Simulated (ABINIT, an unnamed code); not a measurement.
# K3AlH6 (I4/mmm): one start, several treatments of the self-energy, part 2 of 2

Wanted: the gap of K3AlH6 (I4/mmm) under several approximations, with cost.

ABINIT 10.8.3; LDA and many-body steps on it, plane waves. Known limits of the many-body steps: not at the basis limit; coarse k mesh.

So far. Step 5 (G0W0, Engel-Farid plasmon pole): Against G0W0 in ABINIT (2×2×2 mesh, 122 bands, screening to 114.3 eV, Godby-Needs plasmon pole), the gap moves by −0.008 eV. Step 6 (G0W0, Hybertsen-Louie plasmon pole): Against G0W0 in ABINIT (2×2×2 mesh, 122 bands, screening to 114.3 eV, Godby-Needs plasmon pole), the gap moves by +0.197 eV.

## (7) One-shot Hartree-Fock

This step: one-shot Hartree-Fock on LDA, plane waves, norm-conserving pseudopotentials.

File run.abi:

```
acell 3*1.0 Angstrom
rprim 
  -2.926296000000 2.926296000000 4.621290000000
  2.926296000000 -2.926296000000 4.621290000000
  2.926296000000 2.926296000000 -4.621290000000
ntypat 3
znucl 19 13 1
natom 10
typat 1 1 1 2 3 3 3 3 3 3
xred 
  0.250000000000 0.750000000000 0.500000000000
  0.750000000000 0.250000000000 0.500000000000
  0.500000000000 0.500000000000 0.000000000000
  0.000000000000 0.000000000000 0.000000000000
  0.000000000000 0.704168000000 0.704168000000
  0.704168000000 0.000000000000 0.704168000000
  0.295832000000 0.000000000000 0.295832000000
  0.000000000000 0.295832000000 0.295832000000
  0.209262000000 0.209262000000 0.000000000000
  0.790738000000 0.790738000000 0.000000000000
pp_dirpath "pseudos"
pseudos "K.upf, Al.upf, H.upf"
ecut 32
ngkpt 2 2 2
nshiftk 1
shiftk 0 0 0
kptopt 1
chksymbreak 0
istwfk *1
occopt 1
irdwfk 1
optdriver 4
nband 22
gwcalctyp 5
ecutsigx 32
symsigma 1
nkptgw 2
kptgw 
  0.5000000000 0.5000000000 0.0000000000
  0.0000000000 0.0000000000 0.0000000000
bdgw 
  17 20
  17 20
ixc_sigma 40
fftgw 31
indata_prefix "in"
outdata_prefix "out"
tmpdata_prefix "tmp"
```

The run is started by

```
OMP_NUM_THREADS=1 mpirun -n 4 abinit run.abi > log
```

Numbers of over 12 decimals in the logs are rounded to 6 here.

Log:

```text
.Version 10.8.3 of ABINIT. v10.8.2 released Aug 2026.

 Symmetries : space group I4/m m m (#139); Bravais tI (body-center tetrag.)
[... echo of the input left out ...]
== DATASET  1 ==================================================================
-   mpi_nproc: 4, omp_nthreads: 1 (-1 if OMP is not activated)

--- !DatasetInfo
iteration_state: {dtset: 1, }
dimensions: {natom: 10, nkpt: 4, mband: 22, nsppol: 1, nspinor: 1, nspden: 1, mpw: 9282, }
cutoff_energies: {ecut:  32.0, pawecutdg:  -1.0, }
[...]
Band     E0 <VxcDFT>   SigX SigC(E0)      Z dSigC/dE  Sig(E)    E-E0       E
[...]
19   3.991  -8.167  -3.850   0.000   1.000   0.000  -3.850   4.316   8.308
       20   5.572  -8.175  -3.251   0.000   1.000   0.000  -3.251   4.924  10.496

== END DATASET(S) ==============================================================
================================================================================

 -outvars: echo values of variables after computation  --------
           etotal      0.0000000000E+00
            nband          22
             nkpt           4
          spgroup         139
 [... the other variables as echoed above ...]

 Calculation completed.
```

Numbers from this step:

- quasiparticle gap on the points computed: 8.203 eV
- starting gap on the mesh: 1.333 eV
- k of the valence top: 0.5, 0.5, 0
- k of the conduction bottom: 0, 0, 0
- least direct quasiparticle gap on the computed points: 8.779 eV

Against G0W0 in ABINIT (2×2×2 mesh, 122 bands, screening to 114.3 eV, Godby-Needs plasmon pole), the gap moves by +4.993 eV.

## (8) Screening, 2×2×2 mesh, 122 bands, screening to 114.3 eV

This step: RPA screening on LDA, plane waves, norm-conserving pseudopotentials.

Edit run.abi of step 7 so:

```diff
@@ -31,16 +31,14 @@
 irdwfk 1
-optdriver 4
-nband 22
-gwcalctyp 5
-ecutsigx 32
-symsigma 1
-nkptgw 2
-kptgw 
-  0.5000000000 0.5000000000 0.0000000000
-  0.0000000000 0.0000000000 0.0000000000
-bdgw 
-  17 20
-  17 20
-ixc_sigma 40
-fftgw 31
+optdriver 3
+nband 122
+ecuteps 4.2
+inclvkb 2
+awtr 1
+symchi 1
+gwcalctyp 2
+nfreqre 16
+freqremax 40 eV
+nfreqim 8
+spmeth 1
+nomegasf 120
 indata_prefix "in"
```

Log:

```text
.Version 10.8.3 of ABINIT. v10.8.2 released Aug 2026.

 Symmetries : space group I4/m m m (#139); Bravais tI (body-center tetrag.)
[... echo of the input left out ...]
== DATASET  1 ==================================================================
-   mpi_nproc: 4, omp_nthreads: 1 (-1 if OMP is not activated)

--- !DatasetInfo
iteration_state: {dtset: 1, }
dimensions: {natom: 10, nkpt: 4, mband: 122, nsppol: 1, nspinor: 1, nspden: 1, mpw: 9282, }
cutoff_energies: {ecut:  32.0, pawecutdg:  -1.0, }
electrons: {nelect:   3.60000000E+01, charge:   0.00000000E+00, occopt:   1.00000000E+00, tsmear:   1.00000000E-02, }

 SCREENING: Calculation of the susceptibility and dielectric matrices

 Based on a program developped by R.W. Godby, V. Olevano, G. Onida, and L. Reining.
 Incorporated in ABINIT by V. Olevano, G.-M. Rignanese, and M. Torrent.
.Using double precision arithmetic ; gwpc =  8

[... cell and pseudopotentials left out ...]
--------------------------------------------------------------------------------

 ==== K-mesh for the wavefunctions ====
 Number of points in the irreducible wedge :     4
[... list of points left out ...]
 Together with 16 symmetry operations and time-reversal symmetry
 yields     8 points in the full Brillouin Zone.

 ==== Q-mesh for the screening function ====
 Number of points in the irreducible wedge :     4
[... list of points left out ...]
 Together with 16 symmetry operations and time-reversal symmetry
 yields     8 points in the full Brillouin Zone.

 setmesh: FFT mesh size selected  =    72x   72x   72
          total number of points  =       373248

 vcoul_init : cutoff-mode = AUXILIARY_FUNCTION
 q-points for optical limit:   1
     1)      0.000010    0.000020    0.000030

- screening: taking advantage of time-reversal symmetry
- Maximum band index for partially occupied states nbvw = 18
- Remaining bands to be divided among processors   nbcw = 104
- Number of bands treated by each node ~26

 Number of electrons calculated from density =   36.0000; Expected =   36.0000
 average of density, n =  0.033701
 r_s =    1.9205
 omega_plasma =   17.7084 [eV]

 calculating chi0 at frequencies [eV] :
  1    0.000000E+00    0.000000E+00
  2    2.666667E+00    0.000000E+00
  3    5.333333E+00    0.000000E+00
[...]
23    0.000000E+00    4.510015E+01
 24    0.000000E+00    6.350150E+01

--------------------------------------------------------------------------------
  q-point number  1        q = ( 0.000000, 0.000000, 0.000000) [r.l.u.]
--------------------------------------------------------------------------------
[... chi0 elements left out ...]
  [... further frequencies ...]

 No. of calculated frequencies >  15, stop printing
 For q-point:  0.000010 0.000020 0.000030
  dielectric constant =   3.2607
  dielectric constant without local fields =   3.7883

  Average fulfillment of the sum rule on Im[epsilon] for q-point    1 :     62.70  [%]
[... wings left out ...]
  q-point number  2        q = ( 0.500000, 0.000000, 0.000000) [r.l.u.]
--------------------------------------------------------------------------------
[... chi0 elements left out ...]
  [... further frequencies ...]

 No. of calculated frequencies >  15, stop printing
  Average fulfillment of the sum rule on Im[epsilon] for q-point    2 :     68.06  [%]

 [... 2 further q-points ...]
```

This step gave:

* ε∞ with local fields, on this mesh, along the program's q direction: 3.261
* the same without local fields: 3.788
* plasma frequency: 17.71 eV
* plane waves in the screening matrix: 445

## (9) G0W0, contour deformation

This step: G0W0 on LDA, plane waves, norm-conserving pseudopotentials.

Edit run.abi of step 8 so:

```diff
@@ -31,14 +31,16 @@
 irdwfk 1
-optdriver 3
+optdriver 4
 nband 122
+gwcalctyp 2
+ecutsigx 32
+symsigma 1
+nkptgw 2
+kptgw 
+  0.5000000000 0.5000000000 0.0000000000
+  0.0000000000 0.0000000000 0.0000000000
+bdgw 
+  17 20
+  17 20
 ecuteps 4.2
-inclvkb 2
-awtr 1
-symchi 1
-gwcalctyp 2
-nfreqre 16
-freqremax 40 eV
-nfreqim 8
-spmeth 1
-nomegasf 120
+irdscr 1
 indata_prefix "in"
```

Log:

```text
.Version 10.8.3 of ABINIT. v10.8.2 released Aug 2026.

 Symmetries : space group I4/m m m (#139); Bravais tI (body-center tetrag.)
[... echo of the input left out ...]
== DATASET  1 ==================================================================
-   mpi_nproc: 4, omp_nthreads: 1 (-1 if OMP is not activated)

--- !DatasetInfo
iteration_state: {dtset: 1, }
dimensions: {natom: 10, nkpt: 4, mband: 122, nsppol: 1, nspinor: 1, nspden: 1, mpw: 9282, }
cutoff_energies: {ecut:  32.0, pawecutdg:  -1.0, }
[...]
Band     E0 <VxcDFT>   SigX SigC(E0)      Z dSigC/dE  Sig(E)    E-E0       E
[...]
20   5.572  -8.175  -3.251  -2.937   0.807  -0.239  -6.572   1.603   7.175
       20   0.000   0.000   0.000  -0.001   0.000   0.000  -0.000  -0.000  -0.000

== END DATASET(S) ==============================================================
================================================================================

 -outvars: echo values of variables after computation  --------
           etotal      0.0000000000E+00
            nband         122
             nkpt           4
          spgroup         139
 [... the other variables as echoed above ...]

 Calculation completed.
```

This step gave:

| Quantity | Value |
| --- | --- |
| G0W0 gap on the points computed | 3.164 eV |
| starting gap on the mesh | 1.333 eV |
| k of the valence top | 0.5, 0.5, 0 |
| k of the conduction bottom | 0, 0, 0 |
| least direct G0W0 gap on the computed points | 3.664 eV |

Against G0W0 in ABINIT (2×2×2 mesh, 122 bands, screening to 114.3 eV, Godby-Needs plasmon pole), the gap moves by −0.046 eV.

## (10) The runs together

| run | mesh | bands | screening cutoff (eV) | DFT gap (eV) | gap on the mesh (eV) | direct (eV) | ε∞ used |
| --- | --- | --- | --- | --- | --- | --- | --- |
| G0W0, Godby-Needs plasmon pole | 2×2×2 | 122 | 114.3 | 1.333 | 3.210 | 3.713 | 3.25 |
| G0W0, Engel-Farid plasmon pole | 2×2×2 | 122 | 114.3 | 1.333 | 3.202 | 3.726 | 3.25 |
| G0W0, Hybertsen-Louie plasmon pole | 2×2×2 | 122 | 114.3 | 1.333 | 3.407 | 3.811 | 3.25 |
| one-shot Hartree-Fock | 2×2×2 | - | - | 1.333 | 8.203 | 8.779 | - |
| G0W0, contour deformation | 2×2×2 | 122 | 114.3 | 1.333 | 3.164 | 3.664 | 3.26 |

## (11) Outcome

- G0W0, Godby-Needs plasmon pole: 3.210 eV
- G0W0, Engel-Farid plasmon pole: 3.202 eV
- G0W0, Hybertsen-Louie plasmon pole: 3.407 eV
- one-shot Hartree-Fock: 8.203 eV
- G0W0, contour deformation: 3.164 eV
- known limits: not at the basis limit; coarse k mesh

In words: G0W0, Engel-Farid plasmon pole: −0.008 eV against G0W0, Godby-Needs plasmon pole. G0W0, Hybertsen-Louie plasmon pole: +0.197 eV against G0W0, Godby-Needs plasmon pole. One-shot Hartree-Fock: +4.993 eV against G0W0, Godby-Needs plasmon pole. G0W0, contour deformation: −0.046 eV against G0W0, Godby-Needs plasmon pole. Bare exchange alone opens the gap to 8.20 eV; against G0W0, correlation takes back 4.99 eV. Bands and cutoff are finite, so the gap is not at the basis limit. The miss can reach some tenths of an eV and take either sign; the mesh is an error of its own. In the G0W0 runs levels were corrected at 2 k points alone, so a gap called «on the mesh» is the least over those, and an edge elsewhere would be missed. The 2×2×2 mesh is coarse for this cell, which bears on the long-range parts of exchange and screening.

[Paths, hosts, dates, memory and timing lines, banners, echoed tables and standing remarks are left out of the program output.]

[Logs are printed without paths, hosts, clocks, repeated set-up lines and the standing remarks that a program may print on its own settings, such as how far it seeks lower states.]

[Runs of the session that timed out or met a known fault of the program may be left out.]

[Hosts, paths, dates, database ids (printed as entryN), source tags and the programs' standing remarks are cut or masked in the printed files.]

[G0W0 gaps are taken among the corrected bands and points alone; a level outside them can change the order at an edge.]

[Where the unnamed code stands beside ABINIT at settings called matched, ABINIT's density can come from a denser mesh and the files from another edition; pairs whose starting gaps differed by over 0.03 eV were left out, so agreement reads better than it is.]
